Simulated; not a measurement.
# Se_F-Ge_Y in YF3 (Pnma), charge −1

Wanted: the geometry of Se_F-Ge_Y at charge −1 in YF3 (Pnma), and the states that it brings. We take a cell of 64 host atoms with 1 F and 1 Y taken out and 1 Se and 1 Ge put in.

Method: plane-wave PAW DFT, PBEsol; relaxation and single points of a defect supercell at fixed charge in a uniform background.

This is a report of a sequence of runs, with most program output left out.

## 1. The structure

The cell holds 64 atoms: 15 Y, 47 F, 1 Ge and 1 Se. Its edges and angles: a = 9.320 Å, b = 9.320 Å, c = 8.738 Å, α = 90.0°, β = 90.0°, γ = 85.6°. It derives from YF3 (space group Pnma). Nearest the centre at fractional (0.402, 0.348, 0.662): Se51 at 1.14 Å, Ge37 at 1.14 Å, F41 at 2.27 Å, F58 at 2.27 Å, F63 at 2.29 Å, F47 at 2.29 Å, F56 at 2.70 Å, F11 at 2.93 Å. The cell carries charge −1.

The host's dielectric constants go in as inputs: (2.82, 2.74, 2.68) for the electrons alone, (10.04, 9.91, 15.72) with the ions, computed on the host (DFPT, PBEsol).

The cell's shortest repeat is 8.7 Å.

Spin is on, and the cell's moment is fixed at 1 μB.

## 2. Relaxing the atoms, PBEsol

The atoms start from small random displacements, which break the site symmetry. Forces are taken at the zone centre alone. The cell holds 1 electron more than the neutral one, with a uniform background that keeps it neutral on the whole. The electron count is odd, so at least one spin is unpaired; this run locks the moment at 1 μB.

File qm1_M1.relax/input.yaml:

```yaml
crystal:
  lattice:
    - [6.33103601, 6.83936156, 0.0]
    - [-6.33103601, 6.83936156, 0.0]
    - [0.0, 0.0, 8.73806166]
  atoms:
    - { symbol: "Y", position: [0.19045052, 0.55954948, 0.46932742] }
    - { symbol: "Y", position: [0.69045052, 0.05954948, 0.46932742] }
    - { symbol: "Y", position: [0.05954948, 0.19045052, 0.21932742] }
    - { symbol: "Y", position: [0.55954948, 0.69045052, 0.21932742] }
    - { symbol: "Y", position: [0.44045052, 0.30954948, 0.28067258] }
    - { symbol: "Y", position: [0.94045052, 0.80954948, 0.28067258] }
    - { symbol: "Y", position: [0.30954948, 0.94045052, 0.03067258] }
    - { symbol: "Y", position: [0.80954948, 0.44045052, 0.03067258] }
    - { symbol: F, position: [0.30095837, 0.13589914, 0.1890046] }
    - { symbol: F, position: [0.80095837, 0.63589914, 0.1890046] }
    - { symbol: F, position: [0.44904163, 0.11410086, 0.4390046] }
    - { symbol: F, position: [0.94904163, 0.61410086, 0.4390046] }
    - { symbol: F, position: [0.36410086, 0.69904163, 0.0609954] }
    - { symbol: F, position: [0.86410086, 0.19904163, 0.0609954] }
    - { symbol: F, position: [0.38589914, 0.55095837, 0.3109954] }
    - { symbol: F, position: [0.88589914, 0.05095837, 0.3109954] }
    - { symbol: F, position: [0.38655222, 0.86344778, 0.29472565] }
    - { symbol: F, position: [0.88655222, 0.36344778, 0.29472565] }
    - { symbol: F, position: [0.36344778, 0.38655222, 0.04472565] }
    - { symbol: F, position: [0.86344778, 0.88655222, 0.04472565] }
    - { symbol: F, position: [0.13655222, 0.11344778, 0.45527435] }
    - { symbol: F, position: [0.63655222, 0.61344778, 0.45527435] }
    - { symbol: F, position: [0.11344778, 0.63655222, 0.20527435] }
    - { symbol: F, position: [0.61344778, 0.13655222, 0.20527435] }
    - { symbol: F, position: [0.11410086, 0.94904163, 0.1890046] }
    - { symbol: F, position: [0.61410086, 0.44904163, 0.1890046] }
    - { symbol: F, position: [0.13589914, 0.80095837, 0.4390046] }
    - { symbol: F, position: [0.63589914, 0.30095837, 0.4390046] }
    - { symbol: F, position: [0.05095837, 0.38589914, 0.0609954] }
    - { symbol: F, position: [0.55095837, 0.88589914, 0.0609954] }
    - { symbol: F, position: [0.19904163, 0.36410086, 0.3109954] }
    - { symbol: F, position: [0.69904163, 0.86410086, 0.3109954] }
    - { symbol: "Y", position: [0.19045052, 0.55954948, 0.96932742] }
    - { symbol: "Y", position: [0.69045052, 0.05954948, 0.96932742] }
    - { symbol: "Y", position: [0.05954948, 0.19045052, 0.71932742] }
    - { symbol: "Y", position: [0.55954948, 0.69045052, 0.71932742] }
    - { symbol: Ge, position: [0.44045052, 0.30954948, 0.78067258] }
    - { symbol: "Y", position: [0.94045052, 0.80954948, 0.78067258] }
    - { symbol: "Y", position: [0.30954948, 0.94045052, 0.53067258] }
    - { symbol: "Y", position: [0.80954948, 0.44045052, 0.53067258] }
    - { symbol: F, position: [0.30095837, 0.13589914, 0.6890046] }
    - { symbol: F, position: [0.80095837, 0.63589914, 0.6890046] }
    - { symbol: F, position: [0.44904163, 0.11410086, 0.9390046] }
    - { symbol: F, position: [0.94904163, 0.61410086, 0.9390046] }
    - { symbol: F, position: [0.36410086, 0.69904163, 0.5609954] }
    - { symbol: F, position: [0.86410086, 0.19904163, 0.5609954] }
    - { symbol: F, position: [0.38589914, 0.55095837, 0.8109954] }
    - { symbol: F, position: [0.88589914, 0.05095837, 0.8109954] }
    - { symbol: F, position: [0.38655222, 0.86344778, 0.79472565] }
    - { symbol: F, position: [0.88655222, 0.36344778, 0.79472565] }
    - { symbol: Se, position: [0.36344778, 0.38655222, 0.54472565] }
    - { symbol: F, position: [0.86344778, 0.88655222, 0.54472565] }
    - { symbol: F, position: [0.13655222, 0.11344778, 0.95527435] }
    - { symbol: F, position: [0.63655222, 0.61344778, 0.95527435] }
    - { symbol: F, position: [0.11344778, 0.63655222, 0.70527435] }
    - { symbol: F, position: [0.61344778, 0.13655222, 0.70527435] }
    - { symbol: F, position: [0.11410086, 0.94904163, 0.6890046] }
    - { symbol: F, position: [0.61410086, 0.44904163, 0.6890046] }
    - { symbol: F, position: [0.13589914, 0.80095837, 0.9390046] }
    - { symbol: F, position: [0.63589914, 0.30095837, 0.9390046] }
    - { symbol: F, position: [0.05095837, 0.38589914, 0.5609954] }
    - { symbol: F, position: [0.55095837, 0.88589914, 0.5609954] }
    - { symbol: F, position: [0.19904163, 0.36410086, 0.8109954] }
    - { symbol: F, position: [0.69904163, 0.86410086, 0.8109954] }
  host:
    repeats: [1, 1, 2]
    atoms:
      - { symbol: "Y", position: [0.19045052, 0.55954948, 0.93865484] }
      - { symbol: "Y", position: [0.69045052, 0.05954948, 0.93865484] }
      # ... 30 more atoms of the perfect host
total_charge: -1
basis:
  ecutwfc: 420
  xc_grid: 2
hamiltonian:
  xc: pbesol
kpoints:
  mp_grid: { grid: [1, 1, 1] }
magnetization:
  spin_polarized: true
  initial_magnetization: 1
  spin_locking: { lock_magnetization: hard }
scf:
  occupations: { method: fixed }
  max_iter: 80
output:
  forces: true
  charged_corrections:
    epsilon: [2.82, 2.74, 2.68]
    static_epsilon: [10.04, 9.91, 15.72]
    defect_position: [0.402248, 0.347752, 0.66232]
relax:
  f_tol: 0.02
  max_steps: 80
  random_displacement: { seed: 5186 }
checkpoint:
  write: "../qm1_M1.relax.run"
  compress: false
  write_wavefunctions: true
  write_every: 100000
```

On the command line:

```bash
$ dft run input.yaml --threads 4 --pin off --max-ram 6594MiB --backend cpu --events-out ev --progress --plain --runs-dir out
```

Elapsed: 2.7 min, on 4 threads of Arm Neoverse V2, shared host; peak memory 1.8 GiB; 10 min of CPU time.

Relaxation path:

| step | energy less that of the first step (eV) | largest force component (eV/Å) |
| --- | --- | --- |
| 1 | 0.0000 | 5.1665 |
| 2 | -2.9465 | 0.7662 |
| 3 | -3.2874 | 0.8079 |
| 4 | -3.3692 | 0.4339 |
| 5 | -3.3249 | 0.6306 |
| 6 | -3.4349 | 0.1998 |
| 7 | -3.4475 | 0.1037 |
| 8 | -3.4544 | 0.1030 |
| 9 | -3.4205 | 0.6473 |
| 10 | -3.4813 | 0.1722 |
| 11 | -3.5018 | 0.2082 |
| 12 | -3.5420 | 0.1943 |
| 13 | -3.5503 | 0.1128 |
| 14 | -3.5544 | 0.0412 |
| 15 | -3.5559 | 0.0413 |
| 16 | -3.5565 | 0.0127 |

Relaxation steps 5, 9 were tried and not accepted.

The atoms that moved most (Å, from the sites as typed, ahead of the random displacement, the mean shift of all atoms taken out):

| atom | dx | dy | dz | length |
| --- | --- | --- | --- | --- |
| Se51 | 0.149 | 0.447 | 0.153 | 0.496 |
| F58 | 0.223 | 0.327 | 0.272 | 0.480 |
| Ge37 | 0.246 | -0.250 | 0.058 | 0.355 |
| F47 | -0.199 | 0.151 | 0.138 | 0.285 |
| F28 | 0.198 | 0.072 | -0.146 | 0.256 |
| Y1 | -0.151 | -0.029 | -0.118 | 0.194 |
| F19 | -0.132 | -0.036 | 0.116 | 0.180 |
| Y5 | 0.076 | -0.024 | -0.127 | 0.150 |

The largest force component ends at 0.0127 eV/Å, within the tolerance of 0.02 eV/Å. The energy fell by 3.56 eV, counted from the randomly displaced start.

Neighbours of the ideal centre at the end:

| atom | distance (Å) |
| --- | --- |
| Se51 | 1.046 |
| Ge37 | 1.330 |
| F41 | 2.328 |
| F63 | 2.379 |
| F47 | 2.572 |
| F58 | 2.679 |
| F56 | 2.688 |
| F11 | 3.016 |

## 3. Single point on the relaxed structure

Defect states can disperse in a cell of this size, so the energy is taken again at a 2×2×2 shifted mesh, on the relaxed structure. This run also reports how far each state near the gap is spread, and the spin density at the nuclei.

The sampling is now a 2×2×2 shifted mesh.

File qm1_M1.point/input.yaml:

```yaml
crystal:
  checkpoint: "../qm1_M1.relax.run"
  host: checkpoint
total_charge: -1
basis:
  ecutwfc: 420
  xc_grid: 2
hamiltonian:
  xc: pbesol
kpoints:
  mp_grid: { grid: [2, 2, 2], shift: [0.5, 0.5, 0.5] }
magnetization:
  spin_polarized: true
  initial_magnetization: 1
  spin_locking: { lock_magnetization: hard }
scf:
  occupations: { method: fermi_dirac, width: 0.01 }
  max_iter: 80
output:
  forces: true
  eigenvalues: true
  charged_corrections:
    epsilon: [2.82, 2.74, 2.68]
    static_epsilon: [10.04, 9.91, 15.72]
    defect_position: [0.402248, 0.347752, 0.66232]
  eigenstates: { localisation: true }
  populations: true
  efg: {}
  band_densities: [{ bands: [v1, v1] }, { bands: [c1, c1] }]
  write_density: true
  write_potential: true
  volumetric_format: npy
checkpoint:
  read: "../qm1_M1.relax.run"
  write: "../qm1_M1.point.run"
  compress: false
  write_wavefunctions: false
  write_every: 100000
```

It took 2.7 min on 4 threads; peak memory 4.9 GiB.

Under PBEsol at a 2×2×2 shifted mesh the largest force component on this structure is 0.06 eV/Å.

From eigenstates.tsv, first k-point; energies on the run's zero. The participation number counts the atoms that a state is spread over, of 64; bands count from 0.

| spin | band | energy (eV) | occupation | participation | largest share on | share |
| --- | --- | --- | --- | --- | --- | --- |
| down | 256 | 5.686 | 1.00 | 17.6 | F42 | 0.13 |
| down | 257 | 5.761 | 1.00 | 13.2 | F47 | 0.19 |
| down | 258 | 5.824 | 1.00 | 4.7 | F47 | 0.42 |
| down | 259 | 6.294 | 1.00 | 10.5 | Ge37 | 0.19 |
| down | 260 | 8.496 | 1.00 | 2.6 | Se51 | 0.61 |
| down | 261 | 8.806 | 1.00 | 2.5 | Se51 | 0.63 |
| down | 262 | 9.620 | 0.00 | 4.8 | Se51 | 0.33 |
| down | 263 | 13.279 | 0.00 | 9.2 | Ge37 | 0.27 |
| down | 264 | 13.487 | 0.00 | 11.9 | Ge37 | 0.25 |
| down | 265 | 13.626 | 0.00 | 16.3 | Y2 | 0.18 |
| down | 266 | 13.702 | 0.00 | 16.0 | Y8 | 0.18 |
| up | 257 | 5.753 | 1.00 | 12.5 | F47 | 0.21 |
| up | 258 | 5.817 | 1.00 | 4.9 | F47 | 0.42 |
| up | 259 | 6.140 | 1.00 | 12.0 | Ge37 | 0.15 |
| up | 260 | 8.350 | 1.00 | 2.6 | Se51 | 0.61 |
| up | 261 | 8.667 | 1.00 | 2.4 | Se51 | 0.63 |
| up | 262 | 9.016 | 1.00 | 4.9 | Se51 | 0.31 |
| up | 263 | 13.085 | 0.00 | 7.4 | Ge37 | 0.32 |
| up | 264 | 13.298 | 0.00 | 7.4 | Ge37 | 0.34 |
| up | 265 | 13.614 | 0.00 | 16.9 | Y2 | 0.16 |
| up | 266 | 13.692 | 0.00 | 14.5 | Y8 | 0.20 |
| up | 267 | 13.736 | 0.00 | 24.2 | Y5 | 0.14 |

Under PBEsol at the first k-point of a 2×2×2 shifted mesh, the highest filled state is spin up, spread over 5 of 64 atoms, and the lowest empty one, 0.60 eV above it, is spin down, spread over 5 of 64 atoms.

Löwdin populations of the atoms near the centre, and their excess over far atoms of the same element, which can also hold differences between inequivalent host sites (the log counts sites from 0):

| atom | distance from the centre (Å) | electrons | excess |
| --- | --- | --- | --- |
| Se51 | 1.05 | 16.130 | - |
| Ge37 | 1.33 | 13.023 | - |
| F41 | 2.33 | 7.416 | -0.014 |
| F63 | 2.38 | 7.434 | 0.004 |
| F47 | 2.57 | 7.432 | 0.002 |
| F58 | 2.68 | 7.447 | 0.017 |
| F56 | 2.69 | 7.433 | 0.004 |
| F11 | 3.02 | 7.425 | -0.004 |

The largest moments in the atoms' spheres: Se51 0.22, Ge37 0.16, F43 0.06, F60 0.04, F15 0.04, F19 0.02 μB.

Contact couplings A = (2/3) μ0 ge μB gN μN ρs / (2S h), for each element's most abundant magnetic isotope:

| atom | isotope | distance from the centre (Å) | contact spin density (e/Å³) | A (MHz) |
| --- | --- | --- | --- | --- |
| Ge37 | 73Ge | 1.33 | 31.9 | -739.8 |
| F43 | 19F | 3.35 | 0.747 | 465.5 |
| F60 | 19F | 3.32 | 0.458 | 285.5 |
| F15 | 19F | 3.64 | 0.282 | 175.7 |
| F19 | 19F | 3.51 | 0.177 | 110.1 |
| F56 | 19F | 2.69 | 0.120 | 74.6 |
| F63 | 19F | 2.38 | 0.0462 | 28.8 |
| Se51 | 77Se | 1.05 | 0.137 | 17.4 |
| F30 | 19F | 5.64 | 0.0208 | 13.0 |
| F41 | 19F | 2.33 | 0.0201 | 12.6 |

Spin density in the bc plane at fractional x = 0.402, through the centre, with atoms of Y and F and Ge and Se within 0.45 Å of it.

Values in e/Å³, 13 rows by 16 columns, each cell a mean:
```
 0.00  0.01  0.03  0.00  0.03  0.02  0.00  0.00  0.00  0.00  0.00  0.00  0.00  0.00  0.00  0.00
 0.00  0.00  0.01  0.05  0.12  0.10  0.03  0.00  0.00  0.00  0.00  0.00  0.00  0.00  0.00  0.00
 0.00  0.00  0.01  0.05  0.03  0.06  0.02  0.00  0.00  0.00  0.00  0.00  0.00  0.00  0.00  0.00
 0.00  0.00  0.00  0.00  0.00  0.01  0.01  0.01  0.00  0.00  0.00  0.00  0.00  0.00  0.00  0.00
 0.00  0.00  0.00  0.00  0.02  0.11  0.11  0.03  0.00  0.00  0.00  0.00  0.00  0.00  0.00  0.00
 0.00  0.00  0.00  0.00  0.02  0.07 -0.02  0.02  0.02  0.00  0.00  0.00  0.00  0.00  0.00  0.00
 0.00  0.00  0.00  0.00  0.00  0.01  0.07  0.11  0.04  0.00  0.00  0.00  0.00  0.00  0.00  0.00
 0.00  0.00  0.00  0.00  0.00  0.01  0.05  0.04  0.01  0.00  0.00  0.00  0.00  0.00  0.00  0.00
 0.00  0.00  0.00  0.00  0.00  0.00  0.01  0.00  0.06  0.03  0.00  0.00  0.00  0.00  0.00  0.00
 0.00  0.00  0.00  0.00  0.00  0.00  0.00  0.00  0.01  0.02  0.00  0.00  0.00  0.00  0.00  0.00
 0.00  0.00  0.00  0.00  0.00  0.00  0.00  0.00  0.00  0.00  0.00  0.00  0.00  0.00  0.00  0.00
 0.00  0.00  0.00  0.00  0.00  0.00  0.00  0.00  0.00  0.00  0.00  0.00  0.00  0.00  0.00  0.00
 0.00  0.00  0.00  0.00  0.00  0.00  0.01  0.00  0.00  0.00  0.00  0.00  0.00  0.00  0.00  0.00
```
Columns run along b (9.3 Å), rows up along c (8.7 Å). Atoms in or near the plane, at fractional coordinates: Y at (0.30, 0.27), F at (0.70, 0.07), F at (0.55, 0.31), F at (0.87, 0.29), Ge at (0.27, 0.79), F at (0.11, 0.95), F at (0.71, 0.56), F at (0.58, 0.83), F at (0.87, 0.80), Se at (0.41, 0.56).

Electrostatic potential energy in the bc plane at fractional x = 0.402, through the centre, with atoms of Y and F and Ge and Se within 0.45 Å of it. With pseudopotentials it is smooth inside the atoms' cores, unlike the true potential.

Ten even steps from '0' (-31 eV) to '9' (14 eV), each cell a mean:
```
87216999999999999999987667
87215988999999999999998888
99768865689999537999997899
99998522368996002899951279
99997310148996103899810059
99997410158999647999930179
99998633468999999889986799
99999877776789999989999999
89999998744558999988998888
78999998557657999635888666
78999998557756999512887534
68899999656547999746987434
77437999865568999999987656
87216998888899999999998878
99658887678998679999998889
99999752237883028999952389
99998610004871006999810059
99998610003784138999830179
99998620015899899988986799
99999864357899999989999999
89999987778999999868998888
89999999864799999414887666
78999999942599999414887545
78779999975899999878987545
```
Columns run along b (9.3 Å; values clipped at the 3rd and 97th percentile), rows up along c (8.7 Å). Atoms in or near the plane, at fractional coordinates: Y at (0.30, 0.27), F at (0.70, 0.07), F at (0.55, 0.31), F at (0.87, 0.29), Ge at (0.27, 0.79), F at (0.11, 0.95), F at (0.71, 0.56), F at (0.58, 0.83), F at (0.87, 0.80), Se at (0.41, 0.56).

Valence density in the bc plane at fractional x = 0.402, through the centre, with atoms of Y and F and Ge and Se within 0.45 Å of it. It is the smooth field of the valence electrons, not physical close to the nuclei.

Ten steps, logarithmic in the rise over the least value, from '_' (0 e/Å³) to '@' (29 e/Å³), each cell a mean:
```
..--++++--..______......____________..________......
..--++++--..________________......____________..____
__..----::........________::==++--..______..::::..__
____........--==--..____..--**##++::____..==**++--__
________..::**##++::____..--**##++::____::++####==..
______....::++##++::..____::--==--..____::++****--..
____........::--::::..______......______..::----..__
____............::::::::..__________________....____
______________..::--++==--..______..::::..__________
______________..::++%%%%++::..__..--====::____......
..____________..--**@@@@++::..__..==++++::....::::::
....::::..____..::==##**==..____..--==--::__..::--::
..::====--..____..::--::....______......______......
..--++++--..____..............________________..____
__::--==::..__........__..::----..________..::::..__
____........::----::..__::++**++::______..==++++::__
__________..--++++==::..::**##**--..____::++####==..
__________..==++++==::..::==++++::______::++****--__
______......--======::____..::::..______..::----..__
______....__..::--::..____________......____....____
______________....::::..________..::--::..__________
________________..--==--..______::==++==::____......
..__....________::==++==..______::==++==::__..::::::
....----::______..--==--..______..::--::..__..::::::
```
Columns run along b (9.3 Å), rows up along c (8.7 Å). Atoms in or near the plane, at fractional coordinates: Y at (0.30, 0.27), F at (0.70, 0.07), F at (0.55, 0.31), F at (0.87, 0.29), Ge at (0.27, 0.79), F at (0.11, 0.95), F at (0.71, 0.56), F at (0.58, 0.83), F at (0.87, 0.80), Se at (0.41, 0.56).

(Continued in part 2 of 2.)

[Logs are printed without paths, hosts, clocks, repeated set-up lines and the standing remarks that a program may print on its own settings, such as how far it seeks lower states.]

[Hosts, paths, dates, database ids (printed as entryN), source tags and the programs' standing remarks are cut or masked in the printed files.]

[A defect's name tells the site on which it was built; relaxed atoms can leave that site.]

[For some hosts the program warned that the k-mesh of the response run may be too coarse for force constants and the static dielectric constant; such warnings are not shown here.]
